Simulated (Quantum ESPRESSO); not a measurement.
# The (210) face of bcc Li (12-atom slab): surface electronic structure, part 5 of 9

Aim: the bands that angle-resolved photoemission would see on the (210) face of bcc Li (12-atom slab), and the vacuum level.

Quantum ESPRESSO 7.5; DFT, PBEsol, plane waves, ultrasoft GBRV pseudopotentials, scalar-relativistic.

So far. Step 2 (The crystal that the slab is cut from: self-consistent …): The run ends at a pressure of -0.80 GPa. Step 4 (Projected DOS and spectra): At the Fermi level the DOS is 0.50 states/eV a cell, and on the broadened curves Li 2p holds 90 % of the total there.

## (6) Self-consistent run

The self-consistent run comes first.

Contents of scf.in:

```
&control
  calculation = 'scf'
  prefix = 'pes'
  outdir = './tmp'
  pseudo_dir = './pp'
  tprnfor = .true.
/
&system
  ibrav = 0
  nat = 12
  ntyp = 1
  ecutwfc = 40.0
  ecutrho = 200.0
  occupations = 'smearing'
  nbnd = 29
  smearing = 'fd'
  degauss = 0.00367
/
&electrons
  conv_thr = 1.2e-08
  mixing_beta = 0.3
  electron_maxstep = 120
  mixing_mode = 'local-TF'
/
ATOMIC_SPECIES
Li 6.9400 li_pbesol_v1.4.uspp.F.UPF
CELL_PARAMETERS angstrom
 3.509300040 0.000000000 0.000000000
 0.000000000 7.847033530 0.000000000
 0.000000000 0.000000000 21.631736050
ATOMIC_POSITIONS crystal
Li 1.000000000 0.348143900 0.688922760
Li 0.500000000 0.023565970 0.656113180
Li 1.000000000 0.700974590 0.622406000
Li 0.500000000 0.404430860 0.582626990
Li 1.000000000 0.116666670 0.554413340
Li 0.500000000 0.816666670 0.518137780
Li 1.000000000 0.516666670 0.481862220
Li 0.500000000 0.216666670 0.445586660
Li 1.000000000 0.928902480 0.417373010
Li 0.500000000 0.632358750 0.377594000
Li 1.000000000 0.309767360 0.343886820
Li 0.500000000 -0.014810560 0.311077240
K_POINTS automatic
10 6 1 0 0 0
```

Started as:

```console
OMP_NUM_THREADS=1 mpirun -n 8 pw.x -nk 4 -in scf.in > scf.out
```

Log:

```text
[banner, memory and clock lines left out]
Program PWSCF v.7.5 starts

          URL

     Message from routine setup:
     using ibrav=0 with symmetry is DISCOURAGED, use correct ibrav instead

     bravais-lattice index     =            0
     lattice parameter (alat)  =       6.6316  a.u.
     unit-cell volume          =    4019.8883 (a.u.)^3
     number of atoms/cell      =           12
     number of atomic types    =            1
     number of electrons       =        36.00
     number of Kohn-Sham states=           29
     kinetic-energy cutoff     =      40.0000  Ry
     charge density cutoff     =     200.0000  Ry
     scf convergence threshold =      1.2E-08
     mixing beta               =       0.3000
     number of iterations used =            8  local-TF  mixing
     Exchange-correlation= SLA  PW   PSX  PSC
                           (   1   4  10   8   0   0   0)

     celldm(1)=   6.631616  celldm(2)=   0.000000  celldm(3)=   0.000000
     celldm(4)=   0.000000  celldm(5)=   0.000000  celldm(6)=   0.000000

     crystal axes: (cart. coord. in units of alat)
               a(1) = (   1.000000   0.000000   0.000000 )
               a(2) = (   0.000000   2.236068   0.000000 )
               a(3) = (   0.000000   0.000000   6.164117 )

     reciprocal axes: (cart. coord. in units 2 pi/alat)
               b(1) = (  1.000000  0.000000  0.000000 )
               b(2) = (  0.000000  0.447214  0.000000 )
               b(3) = (  0.000000  0.000000  0.162229 )

     PseudoPot. # 1 for Li read from file:
     ./pp/li_pbesol_v1.4.uspp.F.UPF
     Pseudo is Ultrasoft, Zval =  3.0
     Generated by new atomic code, or converted to UPF format
     Using radial grid of  751 points,  5 beta functions with:
                l(1) =   0
                l(2) =   0
                l(3) =   0
                l(4) =   1
                l(5) =   1
     Q(r) pseudized with 10 coefficients,  rinner =    1.150   1.150   1.150

     atomic species   valence    mass     pseudopotential
     Li                3.00     6.94000     Li( 1.00)

      4 Sym. Ops., with inversion, found ( 2 have fractional translation)

   Cartesian axes

     site n.     atom                  positions (alat units)
         1        Li     tau(   1) = (   1.0000000   0.7784734   4.2466005  )
         2        Li     tau(   2) = (   0.5000000   0.0526951   4.0443584  )
         3        Li     tau(   3) = (   1.0000000   1.5674269   3.8365834  )
         4        Li     tau(   4) = (   0.5000000   0.9043349   3.5913809  )
         5        Li     tau(   5) = (   1.0000000   0.2608746   3.4174687  )
         6        Li     tau(   6) = (   0.5000000   1.8261222   3.1938619  )
         7        Li     tau(   7) = (   1.0000000   1.1553018   2.9702551  )
         8        Li     tau(   8) = (   0.5000000   0.4844814   2.7466483  )
         9        Li     tau(   9) = (   1.0000000   2.0770891   2.5727361  )
        10        Li     tau(  10) = (   0.5000000   1.4139972   2.3275336  )
        11        Li     tau(  11) = (   1.0000000   0.6926609   2.1197586  )
        12        Li     tau(  12) = (   0.5000000  -0.0331174   1.9175165  )

     number of k points=    24  Fermi-Dirac smearing, width (Ry)=  0.0037
                       cart. coord. in units 2pi/alat
        k(    1) = (   0.0000000   0.0000000   0.0000000), wk =   0.0333333
        k(    2) = (   0.0000000   0.0745356   0.0000000), wk =   0.0666667
        k(    3) = (   0.0000000   0.1490712   0.0000000), wk =   0.0666667
        k(    4) = (   0.0000000  -0.2236068   0.0000000), wk =   0.0333333
        k(    5) = (   0.1000000   0.0000000   0.0000000), wk =   0.0666667
        k(    6) = (   0.1000000   0.0745356   0.0000000), wk =   0.1333333
        k(    7) = (   0.1000000   0.1490712   0.0000000), wk =   0.1333333
        k(    8) = (   0.1000000  -0.2236068   0.0000000), wk =   0.0666667
        k(    9) = (   0.2000000   0.0000000   0.0000000), wk =   0.0666667
        k(   10) = (   0.2000000   0.0745356   0.0000000), wk =   0.1333333
        k(   11) = (   0.2000000   0.1490712   0.0000000), wk =   0.1333333
        k(   12) = (   0.2000000  -0.2236068   0.0000000), wk =   0.0666667
        k(   13) = (   0.3000000   0.0000000   0.0000000), wk =   0.0666667
        k(   14) = (   0.3000000   0.0745356   0.0000000), wk =   0.1333333
        k(   15) = (   0.3000000   0.1490712   0.0000000), wk =   0.1333333
        k(   16) = (   0.3000000  -0.2236068   0.0000000), wk =   0.0666667
        k(   17) = (   0.4000000   0.0000000   0.0000000), wk =   0.0666667
        k(   18) = (   0.4000000   0.0745356   0.0000000), wk =   0.1333333
        k(   19) = (   0.4000000   0.1490712   0.0000000), wk =   0.1333333
        k(   20) = (   0.4000000  -0.2236068   0.0000000), wk =   0.0666667
        k(   21) = (  -0.5000000   0.0000000   0.0000000), wk =   0.0333333
        k(   22) = (  -0.5000000   0.0745356   0.0000000), wk =   0.0666667
        k(   23) = (  -0.5000000   0.1490712   0.0000000), wk =   0.0666667
        k(   24) = (  -0.5000000  -0.2236068   0.0000000), wk =   0.0333333

     Dense  grid:   191943 G-vectors     FFT dimensions: (  30,  72, 192)

     Smooth grid:   137473 G-vectors     FFT dimensions: (  30,  60, 180)

     Initial potential from superposition of free atoms

     starting charge      30.5903, renormalised to      36.0000

     negative rho (up, down):  2.361E-04 0.000E+00
     Starting wfcs are   60 randomized atomic wfcs

     per-process dynamical memory:   101.3 Mb

     Self-consistent Calculation

     iteration #  1     ecut=    40.00 Ry     beta= 0.30
     Davidson diagonalization with overlap
     ethr =  1.00E-02,  avg # of iterations =  3.0

     negative rho (up, down):  1.684E-03 0.000E+00

     total energy              =    -173.15901250 Ry
     estimated scf accuracy    <       2.24487028 Ry

     iteration #  2     ecut=    40.00 Ry     beta= 0.30
     Davidson diagonalization with overlap
     ethr =  6.24E-03,  avg # of iterations =  1.0

     negative rho (up, down):  1.211E-02 0.000E+00

     total energy              =    -172.25198223 Ry
     estimated scf accuracy    <       1.38526301 Ry

     iteration #  3     ecut=    40.00 Ry     beta= 0.30
     Davidson diagonalization with overlap
     ethr =  3.85E-03,  avg # of iterations =  1.0

     negative rho (up, down):  2.012E-02 0.000E+00

     total energy              =    -172.28466926 Ry
     estimated scf accuracy    <       0.14661638 Ry

     iteration #  4     ecut=    40.00 Ry     beta= 0.30
     Davidson diagonalization with overlap
[...]
negative rho (up, down):  3.720E-05 0.000E+00

     total energy              =    -172.30767723 Ry
     estimated scf accuracy    <       0.00000091 Ry

     iteration # 13     ecut=    40.00 Ry     beta= 0.30
     Davidson diagonalization with overlap
     ethr =  2.52E-09,  avg # of iterations =  2.4

     negative rho (up, down):  1.225E-05 0.000E+00

     total energy              =    -172.30767743 Ry
     estimated scf accuracy    <       0.00000050 Ry

     iteration # 14     ecut=    40.00 Ry     beta= 0.30
     Davidson diagonalization with overlap
     ethr =  1.38E-09,  avg # of iterations =  1.5

     negative rho (up, down):  1.410E-05 0.000E+00

     total energy              =    -172.30767768 Ry
     estimated scf accuracy    <       0.00000007 Ry

     iteration # 15     ecut=    40.00 Ry     beta= 0.30
     Davidson diagonalization with overlap
     ethr =  1.92E-10,  avg # of iterations =  2.8

     negative rho (up, down):  1.635E-05 0.000E+00

     total energy              =    -172.30767776 Ry
     estimated scf accuracy    <       0.00000002 Ry

     iteration # 16     ecut=    40.00 Ry     beta= 0.30
     Davidson diagonalization with overlap
     ethr =  4.39E-11,  avg # of iterations =  4.0

     negative rho (up, down):  1.153E-05 0.000E+00

     End of self-consistent calculation

          k = 0.0000 0.0000 0.0000 ( 17199 PWs)   bands (ev):

   -48.1318 -48.1318 -47.8243 -47.8243 -47.6179 -47.6179 -47.2553 -47.2479
   -47.2375 -47.2315 -47.2039 -47.2038  -4.5854  -3.8927  -2.8978  -2.7474
    -2.6641  -2.0508  -2.0102  -1.5516  -0.8997  -0.7207  -0.5528   0.2020
     0.6429   0.9866   1.5370   2.0926   2.3158

          k = 0.0000 0.0745 0.0000 ( 17212 PWs)   bands (ev):

   -48.1318 -48.1318 -47.8243 -47.8243 -47.6179 -47.6179 -47.2551 -47.2482
   -47.2373 -47.2315 -47.2039 -47.2038  -4.5350  -3.8447  -3.3131  -2.7872
    -2.5390  -2.0958  -1.6268  -1.3866  -1.2698  -0.5289  -0.2979  -0.0792
     0.7911   1.1418   1.6166   1.8875   2.3780

          k = 0.0000 0.1491 0.0000 ( 17218 PWs)   bands (ev):

   -48.1318 -48.1318 -47.8243 -47.8243 -47.6179 -47.6179 -47.2548 -47.2489
   -47.2370 -47.2315 -47.2039 -47.2038  -4.3846  -3.7836  -3.6833  -3.0366
    -2.5985  -1.8685  -1.4325  -1.3039  -0.8381  -0.6186  -0.4172   0.1961
     0.6569   1.3613   1.6860   1.8554   2.1862

          k = 0.0000-0.2236 0.0000 ( 17222 PWs)   bands (ev):

   -48.1318 -48.1318 -47.8243 -47.8243 -47.6179 -47.6179 -47.2545 -47.2492
   -47.2369 -47.2316 -47.2039 -47.2038  -4.1745  -4.0814  -3.5472  -3.2804
    -2.4849  -2.0798  -1.1745  -0.9900  -0.8976  -0.5839  -0.3582   0.1817
     0.5402   1.3453   1.8202   1.9681   2.0562

          k = 0.1000 0.0000 0.0000 ( 17199 PWs)   bands (ev):

   -48.1316 -48.1316 -47.8242 -47.8242 -47.6178 -47.6178 -47.2549 -47.2479
   -47.2373 -47.2314 -47.2039 -47.2038  -4.4942  -3.8007  -2.8047  -2.6569
    -2.5707  -1.9571  -1.9206  -1.4514  -0.7996  -0.6303  -0.4407   0.3116
     0.7266   1.0762   1.6480   2.1717   2.4046

          k = 0.1000 0.0745 0.0000 ( 17194 PWs)   bands (ev):

   -48.1316 -48.1316 -47.8242 -47.8242 -47.6178 -47.6178 -47.2547 -47.2482
[...]
0.8888   1.2404   1.7211   1.9722   2.3788

          k = 0.1000 0.1491 0.0000 ( 17200 PWs)   bands (ev):

[...]
0.7465   1.4441   1.7441   1.9646   2.2278

          k = 0.1000-0.2236 0.0000 ( 17224 PWs)   bands (ev):

[...]
0.6293   1.4000   1.8793   2.0658   2.1579

          k = 0.2000 0.0000 0.0000 ( 17191 PWs)   bands (ev):

[...]
0.9000   1.1642   1.6627   1.9332   2.2816

          k = 0.2000 0.0745 0.0000 ( 17184 PWs)   bands (ev):

[...]
1.0810   1.3687   1.6612   1.9288   2.1373

          k = 0.2000 0.1491 0.0000 ( 17171 PWs)   bands (ev):

[...]
0.9226   1.3803   1.8079   1.9973   2.1174

          k = 0.2000-0.2236 0.0000 ( 17140 PWs)   bands (ev):

[...]
0.8458   1.3325   1.9309   2.0045   2.2461

          k = 0.3000 0.0000 0.0000 ( 17123 PWs)   bands (ev):

[...]
0.6855   1.1427   1.6927   1.7780   2.3253

          k = 0.3000 0.0745 0.0000 ( 17159 PWs)   bands (ev):

[...]
0.6412   1.1149   1.5611   1.9585   2.1937

          k = 0.3000 0.1491 0.0000 ( 17160 PWs)   bands (ev):

[...]
0.8818   0.9732   1.5028   1.7395   2.2662

          k = 0.3000-0.2236 0.0000 ( 17160 PWs)   bands (ev):

[...]
0.8873   0.9007   1.6042   1.6592   2.0210

          k = 0.4000 0.0000 0.0000 ( 17116 PWs)   bands (ev):

[...]
1.1640   1.1809   1.7347   1.8328   2.2616

          k = 0.4000 0.0745 0.0000 ( 17135 PWs)   bands (ev):

[...]
1.0921   1.2942   1.6233   1.9561   2.0852

          k = 0.4000 0.1491 0.0000 ( 17169 PWs)   bands (ev):

[...]
0.9963   1.3846   1.5317   1.7594   2.2257

          k = 0.4000-0.2236 0.0000 ( 17188 PWs)   bands (ev):

[...]
1.0947   1.3420   1.4832   1.6431   2.0314

          k =-0.5000 0.0000 0.0000 ( 17154 PWs)   bands (ev):

[...]
1.2920   1.2920   1.8525   1.8526   2.2998

          k =-0.5000 0.0745 0.0000 ( 17160 PWs)   bands (ev):

[...]
-47.2332 -47.2332 -47.2041 -47.2041  -2.2278  -2.2278  -1.5782  -1.5782
    -1.2013  -1.2013  -0.7546  -0.7546  -0.5461  -0.5461   0.1688   0.1688
     1.3188   1.3188   1.9706   1.9707   2.1054

          k =-0.5000 0.1491 0.0000 ( 17162 PWs)   bands (ev):

   -48.1306 -48.1306 -47.8231 -47.8231 -47.6167 -47.6167 -47.2492 -47.2492
   -47.2332 -47.2332 -47.2041 -47.2041  -2.0934  -2.0934  -1.5673  -1.5673
    -1.4461  -1.4461  -0.9950  -0.9950  -0.4876  -0.4876   0.5424   0.5424
     1.4118   1.4118   1.9851   1.9855   2.2995

          k =-0.5000-0.2236 0.0000 ( 17196 PWs)   bands (ev):

   -48.1306 -48.1306 -47.8231 -47.8231 -47.6167 -47.6167 -47.2492 -47.2492
   -47.2332 -47.2332 -47.2041 -47.2041  -1.9210  -1.9210  -1.8036  -1.8036
    -1.3511  -1.3511  -1.1563  -1.1563  -0.4623  -0.4623   0.6697   0.6697
     1.5348   1.5348   2.0346   2.0346   2.2182

     the Fermi energy is    -1.2553 ev

!    total energy              =    -172.30767763 Ry
     estimated scf accuracy    <          4.0E-09 Ry
     smearing contrib. (-TS)   =      -0.00495022 Ry
     internal energy E=F+TS    =    -172.30272740 Ry

     The total energy is F=E-TS. E is the sum of the following terms:
     one-electron contribution =    -503.65470609 Ry
     hartree contribution      =     234.07009955 Ry
     xc contribution           =     -39.07331870 Ry
     ewald contribution        =     136.35519783 Ry

     convergence has been achieved in  16 iterations

     Forces acting on atoms (cartesian axes, Ry/au):

     atom    1 type  1   force =     0.00000000   -0.00038303   -0.00034711
     atom    2 type  1   force =     0.00000000   -0.00014371    0.00045995
     atom    3 type  1   force =     0.00000000    0.00079584   -0.00049744
     atom    4 type  1   force =     0.00000000    0.00087710    0.00037360
     atom    5 type  1   force =     0.00000000   -0.00211769   -0.00195425
     atom    6 type  1   force =     0.00000000    0.00007437    0.00296569
     atom    7 type  1   force =     0.00000000   -0.00007437   -0.00296569
     atom    8 type  1   force =     0.00000000    0.00211769    0.00195425
     atom    9 type  1   force =     0.00000000   -0.00087710   -0.00037360
     atom   10 type  1   force =     0.00000000   -0.00079584    0.00049744
     atom   11 type  1   force =     0.00000000    0.00014371   -0.00045995
     atom   12 type  1   force =     0.00000000    0.00038303    0.00034711

     Total force =     0.006228     Total SCF correction =     0.000045

     XML data file, charge density, pseudopotentials, collected wavefunctions

                                        0.00s GPU  (     585 calls)
```

The job ended after 50 s (8 MPI ranks of Arm Neoverse V2, shared host).

Numbers from this step:

| Item | Value |
| --- | --- |
| free energy | -2344.3654 eV |
| Fermi energy | -1.255 eV |

## (7) Planar potential and vacuum level

pp.x writes the bare plus Hartree potential and average.x takes its planar mean, whose flat part in the vacuum is the vacuum level.

Contents of pp.in:

```
&inputpp
  prefix = 'pes'
  outdir = './tmp'
  filplot = 'v.dat'
  plot_num = 11
/
```

Contents of average.in:

```
1
v.dat
1.0
400
3
3.779
```

Started as:

```console
OMP_NUM_THREADS=1 pp.x -in pp.in > pp.out
OMP_NUM_THREADS=1 average.x < average.in > average.out
```

Log:

```text
[banner, memory and clock lines left out]
Program POST-PROC v.7.5 starts

          URL

     ./tmp/pes.save/

     IMPORTANT: XC functional enforced from input :
     Exchange-correlation= PBESOL
                           (   1   4  10   8   0   0   0)
     Any further DFT definition will be discarded
     Please, verify this is what you really want

     G-vector sticks info

     negative rho (up, down):  1.153E-05 0.000E+00

     Calling punch_plot, plot_num =  11
     Writing data to file  v.dat
     Message from routine chdens:
     namelist plot not found or invalid, exiting
```

It took 1.7 s on 1 MPI rank.

Numbers from this step:

| Item | Value |
| --- | --- |
| work function, upper face | 3.004 eV |
| work function, lower face | 3.004 eV |

The planar mean, electrostatic potential oscillates, so the rows of the table below give means over windows of 1 Å about each position, cut where the curve ends. Its maxima inside the range that stand out by 2 % of the span (Å: eV): 8.3: -0.117, 10.5: -0.0581, 11.1: -0.0581, 13.3: -0.117. Its minima: 7.1: -0.601, 9.4: -0.534, 10.8: -0.174, 12.3: -0.534, 14.5: -0.601.

From the Fermi level. Table of planar mean, electrostatic potential by z; means over each step:

| z (Å) | planar mean, electrostatic potential (eV) |
| --- | --- |
| 0 | 3.00 |
| 1 | 3.00 |
| 2 | 3.00 |
| 3 | 3.00 |
| 4 | 2.96 |
| 5 | 2.73 |
| 6 | 1.57 |
| 7 | -0.306 |
| 8 | -0.317 |
| 9 | -0.314 |
| 10 | -0.250 |
| 11 | -0.117 |
| 12 | -0.385 |
| 13 | -0.185 |
| 14 | -0.461 |
| 15 | 0.208 |
| 16 | 2.20 |
| 17 | 2.87 |
| 18 | 2.98 |
| 19 | 3.00 |
| 20 | 3.00 |
| 21 | 3.00 |

(Continued in part 6 of 9.)

[Logs are printed without paths, hosts, clocks, repeated set-up lines and the standing remarks that a program may print on its own settings, such as how far it seeks lower states.]

[Hosts, paths, dates, database ids (printed as entryN), source tags and the programs' standing remarks are cut or masked in the printed files.]

[Maps of the electrostatic potential energy from the unnamed code leave out the sawtooth potential of an applied field or a dipole correction, so their vacuum need not be flat; work functions include it.]
